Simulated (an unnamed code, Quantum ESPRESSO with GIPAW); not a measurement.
# NMR of Ti4Ca2Na2O11, a substituted supercell of CaTiO3

Wanted: shifts and quadrupolar couplings for each kind of site, and the spectra that follow. The system is Ti4Ca2Na2O11, made from CaTiO3: 2 Ca replaced by Na, one O taken out.

## (1) Relaxation by DFT

Shieldings move by ppm for hundredths of an ångström, so the atoms must first be relaxed by DFT. Cell and atoms are free.

This step: DFT, PBE, plane waves, PAW, scalar-relativistic, relaxation; PAW set soft_1 (unnamed code).

Contents of input.yaml:

```yaml
crystal:
  lattice:
    - [5.4984, 0.0, 0.0]
    - [0.0, 5.4984, 0.0]
    - [0.0, 0.0, 7.7828]
  atoms:
    - { symbol: Ti, position: [0.999911, 0.991054, 0.498776] }
    - { symbol: Ti, position: [0.505039, 0.508359, 0.995859] }
    - { symbol: Ti, position: [0.001345, 0.000748, 0.999944] }
    - { symbol: Ti, position: [0.489961, 0.487992, 0.501034] }
    - { symbol: Ca, position: [0.003465, 0.49686, 0.74872] }
    - { symbol: Ca, position: [0.994083, 0.503847, 0.249578] }
    - { symbol: Na, position: [0.49638, 0.002082, 0.251174] }
    - { symbol: Na, position: [0.505085, 0.997317, 0.745657] }
    - { symbol: O, position: [0.223397, 0.271258, 0.498129] }
    - { symbol: O, position: [0.731063, 0.767443, 0.99536] }
    - { symbol: O, position: [0.265587, 0.760987, 0.504399] }
    - { symbol: O, position: [0.761622, 0.263414, 0.998491] }
    - { symbol: O, position: [0.766043, 0.734307, 0.493317] }
    - { symbol: O, position: [0.238503, 0.72994, 0.002673] }
    - { symbol: O, position: [0.730962, 0.216568, 0.501228] }
    - { symbol: O, position: [0.006538, 0.004792, 0.754817] }
    - { symbol: O, position: [0.503888, 0.497319, 0.251954] }
    - { symbol: O, position: [0.001553, 0.007353, 0.255668] }
    - { symbol: O, position: [0.493229, 0.498949, 0.75307] }
  symmetry: { detect: false }
kpoints:
  mp_grid: { grid: [2, 2, 2] }
scf:
  occupations: { method: fermi_dirac, width: 0.05 }
hamiltonian:
  xc: pbe
  pseudopotentials: { kind: paw, paw: { folder: soft_1 } }
output:
  forces: true
  stress: true
relax:
  f_tol: 0.03
  max_steps: 100
  escape_saddle: false
  cell: { stress_tol: 0.3, fix: [] }
```

On the command line:

```
> dft run input.yaml --threads 4 --pin off --max-ram 14336MiB --backend cpu --events-out ev --progress --plain --runs-dir out
```

Numbers of over 12 decimals in the logs are rounded to 6 here.

What it wrote:

```text
Engine: dft, aarch64-unknown-linux-gnu
Pseudopotentials: kind: paw
Pseudopotential: Ti, paw, valence charge 12, recommended cutoff 420 eV (normal), soft_1/Ti.paw
Pseudopotential: Ca, paw, valence charge 10, recommended cutoff 420 eV (normal), soft_1/Ca.paw
Pseudopotential: Na, paw, valence charge 9, recommended cutoff 420 eV (normal), soft_1/Na.paw
Pseudopotential: O, paw, valence charge 6, recommended cutoff 420 eV (normal), soft_1/O.paw
Functional definition: PBE
  parameter kappa = 0.804
  parameter beta = 0.066725
  exchange = pbe_x(kappa = kappa, mu = beta*pi^2/3)
  correlation = pbe_c(beta = beta)
Crystal: 19 atoms, lattice volume = 235.293 Å³
Basis set: ecut = 420 eV, 4551 PW (Γ), exchange–correlation on 80×80×108 points (8 copies of the dense FFT grid, shifted against one another)
Bands: 95, of which v1, the nominal top of the filled ones, is band 76 counted from 1 (75 counted from 0)
Symmetry: 1 space group operations
k-points: 8
Non-local potential: Ti, projectors of the file, l = 0: 3, l = 1: 2, l = 2: 3, l = 3: 1
Non-local potential: Ca, projectors of the file, l = 0: 3, l = 1: 2, l = 2: 2
Non-local potential: Na, projectors of the file, l = 0: 3, l = 1: 2, l = 2: 1
Non-local potential: O, projectors of the file, l = 0: 2, l = 1: 2, l = 2: 1
PAW form: soft (Blöchl's): semilocal exchange-correlation on the pseudo side does not see the compensation charge
PAW one-centre angular grid: Ti, 590 points (default); XC on 64 Gauss nodes
PAW one-centre angular grid: Ca, 110 points (default); XC on 64 Gauss nodes
PAW one-centre angular grid: Na, 110 points (default); XC on 64 Gauss nodes
PAW one-centre angular grid: O, 110 points (default); XC on 64 Gauss nodes
Initial density: superposition of atomic densities (chi_scale 0.1, normalization cell, long waves kept (reshape's long-wave potential 0.25 eV rms))
Initial wavefunctions: pseudopotential atomic-orbital guess
Functional: x = pbe(κ = 0.804, μ = 0.219515), c = pbe(β = 0.066725)
SCF iter   1: F=—  HF=-22873.184456 eV  |F-HF|=—  |Δ(HF+E_count)|=         —  Δρ=6.14e-2  dr2=7.82e0  ethr=3.10e-3  ⟨swp⟩=7.9  Hψ=3274  notcnv=0  defer=16
preconditioner: auto → Resta (q_TF=auto, 2.537 Å⁻¹)  ε∞=5.4  [insulator: Δε(μ)=0.606 eV  Ē_g=11.509 eV  σ=0.050 eV  W_gap=1.00  n_scr=58 (ndim 8)  ℏωp=24.2 eV  f_vac=0.000  D(μ)=0.03/eV (n_scr^D=0)  ε∞_Penn≈5.4]
SCF iter   2: F=—  HF=-22871.491816 eV  |F-HF|=—  |Δ(HF+E_count)|=    1.69e0  Δρ=3.00e-2  dr2=2.36e0  ethr=3.10e-3  ⟨swp⟩=2.0  Hψ=1526  notcnv=0  defer=82
SCF iter   3: F=—  HF=-22871.187788 eV  |F-HF|=—  |Δ(HF+E_count)|=   3.04e-1  Δρ=8.74e-3  dr2=1.56e-1  ethr=1.55e-3  ⟨swp⟩=3.0  Hψ=1355  notcnv=0  defer=82
SCF iter   4: F=—  HF=-22871.199565 eV  |F-HF|=—  |Δ(HF+E_count)|=   1.18e-2  Δρ=2.24e-3  dr2=1.64e-2  ethr=1.03e-4  ⟨swp⟩=2.4  Hψ=1239  notcnv=0  defer=79
SCF iter   5: F=—  HF=-22871.206217 eV  |F-HF|=—  |Δ(HF+E_count)|=   6.65e-3  Δρ=8.30e-4  dr2=2.08e-3  ethr=1.08e-5  ⟨swp⟩=2.0  Hψ=1220  notcnv=0  defer=79
SCF iter   6: F=—  HF=-22871.206993 eV  |F-HF|=—  |Δ(HF+E_count)|=   7.77e-4  Δρ=3.07e-4  dr2=3.09e-4  ethr=1.37e-6  ⟨swp⟩=2.0  Hψ=1137  notcnv=0  defer=79
SCF iter   7: F=—  HF=-22871.207002 eV  |F-HF|=—  |Δ(HF+E_count)|=   8.72e-6  Δρ=1.05e-4  dr2=2.98e-5  ethr=2.03e-7  ⟨swp⟩=2.0  Hψ=1256  notcnv=0  defer=79
SCF iter   8: F=—  HF=-22871.208055 eV  |F-HF|=—  |Δ(HF+E_count)|=   1.05e-3  Δρ=3.40e-5  dr2=2.47e-6  ethr=1.96e-8  ⟨swp⟩=2.0  Hψ=1280  notcnv=0  defer=79
SCF iter   9: F=—  HF=-22871.208056 eV  |F-HF|=—  |Δ(HF+E_count)|=   1.03e-6  Δρ=1.08e-5  dr2=2.66e-7  ethr=1.62e-9  ⟨swp⟩=2.0  Hψ=1251  notcnv=0  defer=79
SCF iter  10: F=-22871.208056 eV  HF=-22871.208056 eV  |F-HF|=1.76e-9  |Δ(HF+E_count)|=   7.06e-8  Δρ=3.29e-6  dr2=2.36e-8  ethr=6.58e-11  ⟨swp⟩=4.0  Hψ=2286  notcnv=0
SCF 1 converged in 10 iterations: F = -22871.208056 eV  dr2 = 2.36e-8
[...]
relax step  13: F+E_penalty+E_count = -22874.25342612 eV  Δ(F+E_penalty+E_count) = -6.563e-3 eV  max|allowed force component| = 1.152e-2 eV/Å  Δτ_max = 0.0000 Å  P = +0.043 GPa  Ω = 233.151 Å³  stress off target by 2.85e-1 GPa  SCF on the basis re-selected at this cell (its energy is not comparable with the rows above)  (6 SCF iters)
basis re-selected at this cell: Δ(F+E_penalty+E_count) = -6.563e-3 eV, ΔP = +0.037 GPa vs the last step (what re-selecting the basis moved, of the pressure what is left beyond the Pulay correction that the steps carried, after the strain that the cell walked since its last selection, with what the two solves' SCF thresholds leave and, on support functions, any second-order correction that the steps lacked; it is no m [...]
SCF converged after 6 iterations
Free energy (F): -22874.253426 eV
Harris-Foulkes:  -22874.253426 eV  (|F-HF|=7.49e-10)
Internal energy: -22874.253426 eV  (E = F + TS)
E sigma→0 (E₀):  -22874.253426 eV
Fermi energy:    8.527713 eV
--- Per-component energies (eV) ---
  E_band       = -1497.274370
  E_kinetic    = 3711.040116
  E_local      = -12023.411545  (includes V_loc(G=0)·N_el)
  E_nonlocal   = 1542.632733
  E_hartree    = 4391.297544
  E_xc         = -1591.152302
  E_vxc        = -2011.306784  (∫ρ·V_xc dr)
  E_paw        = -8266.252224  (= ΣΔE_a)
  E_vpaw       = -1498.831509  (= ΣTr[D̂ρ^β])
  E_aug_tail   = 0.008138  (compensation charges beyond the density's cutoff)
  E_ewald      = -10638.415886
  E_smearing   = -0.000000  (= −TS)
  E_closure    = -0.000000  (closes the sum)
  Σ components = -22874.253426   (vs F -22874.253426, Δ=0.00e0)
--- Forces (eV/Å), atoms counted from 1 ---
  atom   1  Ti    -0.00825993    -0.00051529     0.00293025
  atom   2  Ti    -0.00340457    -0.00361515    -0.00555568
  atom   3  Ti    -0.00587693    -0.00169779    -0.00092453
  atom   4  Ti     0.01152137    -0.00366342    -0.00034184
  atom   5  Ca    -0.00044193    -0.00067322     0.00335144
  atom   6  Ca     0.00196304     0.00121656     0.00183489
  atom   7  Na    -0.00227861    -0.00188414     0.00575738
  atom   8  Na    -0.00020449    -0.00441812    -0.00250412
  atom   9  O     -0.00825352    -0.00363054    -0.00137915
  atom  10  O     -0.00241915    -0.00487570    -0.00061385
  atom  11  O      0.00294166     0.00580574    -0.00155990
  atom  12  O      0.00378976     0.00332947    -0.00109483
  atom  13  O      0.00290852     0.00082164     0.00152227
  atom  14  O      0.00346835    -0.00128633    -0.00118058
  atom  15  O      0.00166741     0.00430933    -0.00146835
  atom  16  O     -0.00125495     0.00061737    -0.00032928
  atom  17  O      0.00102532     0.00365651     0.00684496
  atom  18  O      0.00223749     0.00119041    -0.00293714
  atom  19  O      0.00084507     0.00529634    -0.00235654
  max |Σ_I F_I| component: 2.61e-5 eV/Å
--- Stress (GPa, compression-positive) ---
        0.105409       0.163824      -0.002286
        0.163824       0.134443       0.014214
       -0.002286       0.014214      -0.111477
  P = ⅓ Tr σ = 0.0428 GPa (0.428 kbar)
--- Relaxed structure (12 steps of the walk, 12 accepted, 1 SCFs on fresh bases) ---
  F+E_penalty+E_count = -22874.25342612 eV   max|allowed force component| = 1.152e-2 eV/Å   (the final SCF, on the basis selected at the relaxed cell)
  cell:  # Å, volume = 233.1512 Å³
    - [5.554574, 0.154924, -0.011141]
    - [0.154924, 5.584330, 0.016760]
    - [-0.015770, 0.023723, 7.522428]
  atoms:
    - { symbol: Ti, position: [1.005657, 0.974998, 0.503108] }
    - { symbol: Ti, position: [0.484083, 0.561278, 1.000160] }
    - { symbol: Ti, position: [-0.064071, -0.0056928, 0.997292] }
    - { symbol: Ti, position: [0.484680, 0.486993, 0.500685] }
    - { symbol: Ca, position: [0.010079, 0.455472, 0.738029] }
    - { symbol: Ca, position: [0.969076, 0.453134, 0.262223] }
    - { symbol: Na, position: [0.488993, 0.018436, 0.282556] }
    - { symbol: Na, position: [0.493976, 1.016323, 0.712614] }
    - { symbol: O, position: [0.234972, 0.292282, 0.488540] }
    - { symbol: O, position: [0.644406, 0.843972, 0.990098] }
    - { symbol: O, position: [0.310232, 0.781603, 0.494616] }
    - { symbol: O, position: [0.813277, 0.303216, 0.987437] }
    - { symbol: O, position: [0.819513, 0.716733, 0.510332] }
    - { symbol: O, position: [0.162949, 0.645138, 0.013716] }
    - { symbol: O, position: [0.758466, 0.227387, 0.512051] }
    - { symbol: O, position: [0.067417, 0.012962, 0.767788] }
    - { symbol: O, position: [0.530384, 0.472173, 0.239808] }
    - { symbol: O, position: [0.033135, 0.020406, 0.235287] }
    - { symbol: O, position: [0.470430, 0.463774, 0.763509] }
```

Wall time 33 s (4 threads of Arm Neoverse V2, shared host); peak memory 0.85 GiB.

The steps of the relaxation:

```
step  energy less that of the first step (eV)  largest force component (eV/Å)  pressure (GPa)  volume (Å³)
   1                                   0.0000                          3.2515           -2.89       235.29
   2                                  -1.7020                          1.5852           -1.28       234.10
   3                                  -2.1355                          0.6844            0.75       232.88
   4                                  -2.5821                          0.6681            1.01       229.57
   5                                  -2.7990                          0.4499           -0.21       229.40
   6                                  -2.9341                          0.3967           -0.21       230.80
   7                                  -2.9490                          0.4927            0.82       231.72
   8                                  -3.0061                          0.2596           -0.37       233.90
   9                                  -3.0222                          0.2798           -0.06       233.22
  10                                  -3.0371                          0.0752            0.03       233.10
  11                                  -3.0385                          0.0309            0.02       233.13
  12                                  -3.0388                          0.0118            0.01       233.15
 13*                                  -3.0454                          0.0115            0.04       233.15
```

Relaxation steps marked * repeat the geometry before them on a plane-wave basis chosen anew for their cell, so energy and pressure can jump there.

```
     cell as run  before  after  change
           a (Å)   5.498  5.557  +1.1 %
           b (Å)   5.498  5.587  +1.6 %
           c (Å)   7.783  7.522  -3.3 %
           α (°)   90.00  89.65  -0.4 %
           β (°)   90.00  90.23  +0.3 %
           γ (°)   90.00  86.81  -3.5 %
volume (Å³/atom)   12.38  12.27  -0.9 %
```

The atoms that moved most (Å, as changes of fractional coordinates times the final cell):

```
atom      dx      dy      dz  length
 O14  -0.433  -0.485   0.082   0.655
 O10  -0.469   0.414  -0.037   0.627
 O12   0.293   0.230  -0.083   0.382
 Ti3  -0.364  -0.046  -0.019   0.368
 O16   0.339   0.055   0.097   0.357
 Ca6  -0.147  -0.287   0.095   0.336
 O13   0.294  -0.089   0.127   0.333
 Ti2  -0.108   0.292   0.033   0.314
```

Final coordinates:

```
Ti Ca Na O
1.0
     5.55457    0.15492   -0.01114
     0.15492    5.58433    0.01676
    -0.01577    0.02372    7.52243
Ti Ca Na O
4 2 2 11
Cartesian
  5.7291 5.6124 3.7897
  2.7601 3.2331 7.5276
  -0.3725 -0.0181 7.5027
  2.7597 2.8065 3.7691
  0.1149 2.5626 5.5593
  5.4489 2.6868 1.9694
  2.7145 0.1854 2.1204
  2.8900 5.7689 5.3721
  1.3427 1.6802 3.6773
  3.6945 4.8363 7.4549
  1.8365 4.4245 3.7304
  4.5488 1.8427 7.4239
  4.6550 4.1415 3.8418
  1.0048 3.6282 0.1122
  4.2401 1.3995 3.8472
  0.3644 0.1010 5.7751
  3.0154 2.7246 1.8059
  0.1835 0.1247 1.7699
  2.6728 2.6809 5.7460
```

[end of part 1 of 3]

[Banner, clock, file and message-heading lines were taken out of the pw.x and gipaw.x logs.]

[Logs are printed without paths, hosts, clocks, repeated set-up lines and the standing remarks that a program may print on its own settings, such as how far it seeks lower states.]

[Hosts, paths, dates, database ids (printed as entryN), source tags and the programs' standing remarks are cut or masked in the printed files.]

[Where a shifted k mesh is named, it is that of the shielding runs; field gradients and relaxations by the unnamed code can have run on the unshifted mesh.]

[This study's Quantum ESPRESSO runs used a patched development version (8.0dev).]
